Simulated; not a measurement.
# The vacancy V_Cs in CsBr (Pm-3m) at charge +1

Aim: the structure, spin and electronic states of V_Cs in CsBr (Pm-3m) with charge +1. The model is a cell of 54 host atoms with 1 Cs taken out.

Calculated with an electronic-structure code; plane-wave PAW DFT, PBEsol and HSE06; relaxation and single points of a defect supercell at fixed charge in a uniform background.

This is a report of a sequence of runs, with most program output left out.

In doubt: the hybrid run may have settled on a false gap or state (step 4), so the values of those runs are not to be relied on; a hybrid run on one k-point (step 4), which bears on gaps, levels and energies.

**1. Set-up**

The cell holds 53 atoms: 26 Cs and 27 Br. Its edges and angles: a = 12.728 Å, b = 12.728 Å, c = 12.728 Å, α = 90.0°, β = 90.0°, γ = 90.0°. It derives from CsBr (space group Pm-3m). Nearest the centre at fractional (0.667, 0.667, 0.667): Br28 at 3.67 Å, Br30 at 3.67 Å, Br46 at 3.67 Å, Br34 at 3.67 Å, Br36 at 3.67 Å, Br48 at 3.67 Å, Br52 at 3.67 Å, Br53 at 3.67 Å. The cell carries charge +1.

Structure file:

```xyz
53
Lattice="12.7279 0.0000 0.0000 0.0000 12.7279 0.0000 0.0000 0.0000 12.7279" Properties=species:S:1:pos:R:3 pbc="T T T"
Cs    0.0000    0.0000    0.0000
Br    2.1213    2.1213    2.1213
Cs    0.0000    0.0000    4.2426
Br    2.1213    2.1213    6.3640
Cs    0.0000    0.0000    8.4853
Br    2.1213    2.1213   10.6066
Cs    0.0000    4.2426    0.0000
Br    2.1213    6.3640    2.1213
Cs    0.0000    4.2426    4.2426
Br    2.1213    6.3640    6.3640
Cs    0.0000    4.2426    8.4853
Br    2.1213    6.3640   10.6066
Cs    0.0000    8.4853    0.0000
Br    2.1213   10.6066    2.1213
Cs    0.0000    8.4853    4.2426
Br    2.1213   10.6066    6.3640
Cs    0.0000    8.4853    8.4853
Br    2.1213   10.6066   10.6066
Cs    4.2426    0.0000    0.0000
Br    6.3640    2.1213    2.1213
Cs    4.2426    0.0000    4.2426
Br    6.3640    2.1213    6.3640
Cs    4.2426    0.0000    8.4853
Br    6.3640    2.1213   10.6066
Cs    4.2426    4.2426    0.0000
Br    6.3640    6.3640    2.1213
Cs    4.2426    4.2426    4.2426
Br    6.3640    6.3640    6.3640
Cs    4.2426    4.2426    8.4853
Br    6.3640    6.3640   10.6066
Cs    4.2426    8.4853    0.0000
Br    6.3640   10.6066    2.1213
Cs    4.2426    8.4853    4.2426
Br    6.3640   10.6066    6.3640
Cs    4.2426    8.4853    8.4853
Br    6.3640   10.6066   10.6066
Cs    8.4853    0.0000    0.0000
Br   10.6066    2.1213    2.1213
Cs    8.4853    0.0000    4.2426
Br   10.6066    2.1213    6.3640
Cs    8.4853    0.0000    8.4853
Br   10.6066    2.1213   10.6066
Cs    8.4853    4.2426    0.0000
Br   10.6066    6.3640    2.1213
Cs    8.4853    4.2426    4.2426
Br   10.6066    6.3640    6.3640
Cs    8.4853    4.2426    8.4853
Br   10.6066    6.3640   10.6066
Cs    8.4853    8.4853    0.0000
Br   10.6066   10.6066    2.1213
Cs    8.4853    8.4853    4.2426
Br   10.6066   10.6066    6.3640
Br   10.6066   10.6066   10.6066
```

Screening for the image-charge correction: ε∞ = 2.98, ε0 = 12.13, from a response run on this crystal (DFPT, PBEsol) at that run's own cell.

The cell's shortest repeat is 12.7 Å.

The run is spin-polarised, with the moment locked to 2 μB.

**2. Relaxation, PBEsol**

Each atom starts 0.05 Å or so off its site in a random direction: a symmetric start keeps its symmetry, and would miss off-centre moves and Jahn–Teller distortions. Forces are taken at one point at (¼, ¼, ¼). The cell holds 1 electron fewer than the neutral one, with a uniform background that keeps it neutral on the whole. The moment is locked at 2 μB to get this spin state; other moments, where tried, are runs of their own.

The input, qp1_M2.relax/input.yaml:

```yaml
crystal:
  lattice:
    - [4.24264393, 0.0, 0.0]
    - [0.0, 4.24264393, 0.0]
    - [0.0, 0.0, 4.24264393]
  atoms:
    - { symbol: Cs, position: [0.0, 0.0, 0.0] }
    - { symbol: Br, position: [0.5, 0.5, 0.5] }
  supercell: [3, 3, 3]
  defects: [{ vacancy: 52 }]
total_charge: 1
basis:
  ecutwfc: 420
  xc_grid: 2
hamiltonian:
  xc: pbesol
  pseudopotentials: { kind: paw, paw: { folder: soft_1 }, xc_functional: pbe }
kpoints:
  mp_grid: { grid: [1, 1, 1], shift: [0.25, 0.25, 0.25] }
magnetization:
  spin_polarized: true
  initial_magnetization: 2
  spin_locking: { lock_magnetization: hard }
scf:
  occupations: { method: fixed }
  max_iter: 80
output:
  forces: true
  charged_corrections:
    epsilon: 2.98
    static_epsilon: 12.13
    defect_position: [0.666667, 0.666667, 0.666667]
relax:
  f_tol: 0.02
  max_steps: 60
  random_displacement: { amplitude: 0.05, seed: 3960 }
checkpoint:
  write: "../qp1_M2.relax.run"
  compress: false
  write_wavefunctions: true
  write_every: 100000
```

Command:

```console
$ dft run input.yaml --threads 4 --pin off --max-ram 14131MiB --backend cpu --events-out ev --progress --plain --runs-dir out
```

It took 5.1 min on 4 threads of Arm Neoverse V1, shared host; peak memory 4.7 GiB.

Residual by cycle:

cycle, log10 residual and a bar from the least value:
```
        1        1.6 ##############################
        8        0.5 ######################
       15       -1.5 #######
       23       -2.3 #
       30       -2.4 
       37       -1.4 ########
       44       -1.4 #######
       51       -1.4 ########
       58       -2.4 
       66       -2.4 
       73       -1.8 ####
       80       -1.9 ####
```

After 80 cycles the residual stands at 0.013, against 0.039 at cycle 41 and a least value of 0.0037. The cap of 80 cycles in the input ended the loop.

The program's message: “Error: did not converge after 80 iterations: dr2 = 1.30e-2 (threshold 1.00e-5), under the density mixer `msr1`, which `scf.mixing.algorithm: auto` chose by the deck's other keys (a typed `msr1` with ` …”

**3. Relaxing the atoms**

Random displacements of about 0.05 Å break the site symmetry at the start, so that the relaxation can reach a distorted minimum if there is one. Forces are taken at one point at (¼, ¼, ¼). The cell holds 1 electron fewer than the neutral one, with a uniform background that keeps it neutral on the whole. The moment is locked at 2 μB to get this spin state; other moments, where tried, are runs of their own.

The mend: a small smearing, so that levels that cross can share an electron.

qp1_M2.relax_smeared/input.yaml, as its differences from qp1_M2.relax/input.yaml of step 2:

```diff
@@ -24,3 +24,3 @@
 scf:
-  occupations: { method: fixed }
+  occupations: { method: fermi_dirac, width: 0.01 }
   max_iter: 80
@@ -37,3 +37,3 @@
 checkpoint:
-  write: "../qp1_M2.relax.run"
+  write: "../qp1_M2.relax_smeared.run"
   compress: false
```

Run time: 7.7 min. Hardware: 4 threads; peak memory 5.3 GiB; 30 min of CPU time.

The steps of the relaxation:

| step | energy less that of the first step (eV) | largest force component (eV/Å) |
| --- | --- | --- |
| 1 | 0.0000 | 0.1862 |
| 2 | -0.1258 | 0.1198 |
| 3 | -0.2178 | 0.0198 |
| 4 | -0.2178 | 0.0199 |
| 5 | -0.2203 | 0.0036 |

The atoms that moved most (Å, from the sites as typed, ahead of the random displacement, the mean shift of all atoms taken out):

| atom | dx | dy | dz | length |
| --- | --- | --- | --- | --- |
| Cs17 | -0.188 | 0.000 | -0.001 | 0.188 |
| Cs51 | 0.000 | -0.001 | 0.188 | 0.188 |
| Cs49 | 0.000 | 0.000 | -0.188 | 0.188 |
| Cs41 | -0.001 | -0.187 | 0.000 | 0.187 |
| Cs47 | 0.001 | 0.187 | 0.000 | 0.187 |
| Cs35 | 0.187 | 0.001 | 0.000 | 0.187 |
| Br30 | -0.088 | -0.088 | 0.081 | 0.149 |
| Br36 | -0.082 | 0.087 | 0.088 | 0.148 |

The largest force component ends at 0.0036 eV/Å, within the tolerance of 0.02 eV/Å. The energy fell by 0.22 eV, counted from the randomly displaced start.

Neighbours of the ideal centre at the end:

| atom | distance (Å) |
| --- | --- |
| Br53 | 3.808 |
| Br36 | 3.815 |
| Br28 | 3.817 |
| Br34 | 3.819 |
| Br52 | 3.821 |
| Br30 | 3.823 |
| Br48 | 3.825 |
| Br46 | 3.830 |

**4. Relaxing the atoms, HSE06**

A change of functional changes the forces, most of all where a carrier localises, so the structure is relaxed again under HSE06.

The sampling is now the zone centre alone.

The input, qp1_M2.hrelax/input.yaml:

```yaml
crystal:
  checkpoint: "../qp1_M2.relax_smeared.run"
  host: checkpoint
total_charge: 1
basis:
  ecutwfc: 420
  xc_grid: 2
hamiltonian:
  xc: hse06
  pseudopotentials: { kind: paw, paw: { folder: soft_1 } }
kpoints:
  mp_grid: { grid: [1, 1, 1] }
magnetization:
  spin_polarized: true
  initial_magnetization: 2
  spin_locking: { lock_magnetization: hard }
scf:
  occupations: { method: fermi_dirac, width: 0.01 }
  max_iter: 80
output:
  forces: true
  charged_corrections:
    epsilon: 2.98
    static_epsilon: 12.13
    defect_position: [0.666667, 0.666667, 0.666667]
relax:
  f_tol: 0.03
  max_steps: 40
  escape_saddle: false
checkpoint:
  read: "../qp1_M2.relax_smeared.run"
  write: "../qp1_M2.hrelax.run"
  compress: false
  write_wavefunctions: true
  write_every: 100000
```

It took 2.5 h on 4 threads; peak memory 6.3 GiB.

Relaxation path:

| step | energy less that of the first step (eV) | largest force component (eV/Å) |
| --- | --- | --- |
| 1 | 0.0000 | 0.0629 |
| 2 | -0.0142 | 0.0279 |
| 3 | -0.0207 | 0.0042 |

The atoms that moved most (Å):

| atom | dx | dy | dz | length |
| --- | --- | --- | --- | --- |
| Br30 | 0.042 | 0.028 | -0.023 | 0.055 |
| Br34 | 0.041 | -0.023 | 0.028 | 0.055 |
| Br46 | -0.034 | 0.029 | 0.029 | 0.053 |
| Br48 | -0.043 | 0.016 | -0.022 | 0.051 |
| Br52 | -0.043 | -0.022 | 0.016 | 0.050 |
| Br36 | 0.037 | -0.021 | -0.022 | 0.048 |
| Br53 | -0.033 | -0.021 | -0.021 | 0.044 |
| Br28 | 0.036 | 0.016 | 0.015 | 0.042 |

The largest force component ends at 0.0042 eV/Å, within the tolerance of 0.03 eV/Å. The energy fell by 0.02 eV.

The atoms nearest to the centre after the run:

| atom | distance (Å) |
| --- | --- |
| Br53 | 3.765 |
| Br34 | 3.766 |
| Br36 | 3.769 |
| Br30 | 3.769 |
| Br52 | 3.775 |
| Br46 | 3.777 |
| Br48 | 3.778 |
| Br28 | 3.778 |

**5. Single point**

The energy is taken again at one point at (¼, ¼, ¼), on the same structure. This run also reports how far each state near the gap is spread, and the spin density at the nuclei.

The sampling is now one point at (¼, ¼, ¼).

The input, qp1_M2.hybq/input.yaml:

```yaml
crystal:
  checkpoint: "../qp1_M2.hrelax.run"
  host: checkpoint
total_charge: 1
basis:
  ecutwfc: 420
  xc_grid: 2
hamiltonian:
  xc: hse06
  pseudopotentials: { kind: paw, paw: { folder: soft_1 } }
kpoints:
  mp_grid: { grid: [1, 1, 1], shift: [0.25, 0.25, 0.25] }
magnetization:
  spin_polarized: true
  initial_magnetization: 2
  spin_locking: { lock_magnetization: hard }
scf:
  occupations: { method: fermi_dirac, width: 0.01 }
  max_iter: 80
output:
  forces: true
  charged_corrections:
    epsilon: 2.98
    static_epsilon: 12.13
    defect_position: [0.666667, 0.666667, 0.666667]
  eigenvalues: true
  eigenstates: { localisation: true }
  populations: true
  efg: {}
  write_density: true
  write_potential: true
  volumetric_format: npy
checkpoint:
  read: "../qp1_M2.hrelax.run"
  write: "../qp1_M2.hybq.run"
  compress: false
  write_wavefunctions: false
  write_every: 100000
```

It took 89 s on 4 threads; peak memory 4.8 GiB.

The run was cut off at its time limit.

**6. What came out**

* charge: +1
* total moment: 2.00 μB, locked in the input
* energy gained in the first finished relaxation of this state as set up: 0.22 eV, from the randomly displaced start
* largest displacement from the ideal sites (HSE06): 0.15 Å, counted against the far atoms
* atoms nearest to the centre (HSE06): Br 3.77, Br 3.77, Br 3.77, Br 3.77, Br 3.78, Br 3.78, Br 3.78, Br 3.78 Å

What this shows: At charge +1 the cell relaxes by 0.22 eV from its start (a figure that depends in part on that start) in its first finished relaxation; after the last one (HSE06) atoms stand up to 0.15 Å from the ideal sites. The energy fell by 0.220 eV from the randomly displaced start; against the sites as typed, Cs17 ends farthest off, by 0.19 Å, once the mean shift is taken out. Under HSE06, from the first step to the last the energy fell by 0.021 eV, and the largest move was 0.06 Å (Br30 and 1 other atom alike). Fixed occupations did not converge here, and a width of 0.01 eV did. The character of the states at the filling edge was not obtained, because no run with that analysis finished for this charge. What this leaves open: sampling at the zone centre alone can move energies of charged and open-shell states by tenths of an eV or more in cells of this size; spin–orbit coupling, which can matter with heavy atoms, is left out.

[Logs are printed without paths, hosts, clocks, repeated set-up lines and the standing remarks that a program may print on its own settings, such as how far it seeks lower states.]

[Hosts, paths, dates, database ids (printed as entryN), source tags and the programs' standing remarks are cut or masked in the printed files.]

[A defect's name tells the site on which it was built; relaxed atoms can leave that site.]

[For some hosts the program warned that the k-mesh of the response run may be too coarse for force constants and the static dielectric constant; such warnings are not shown here.]
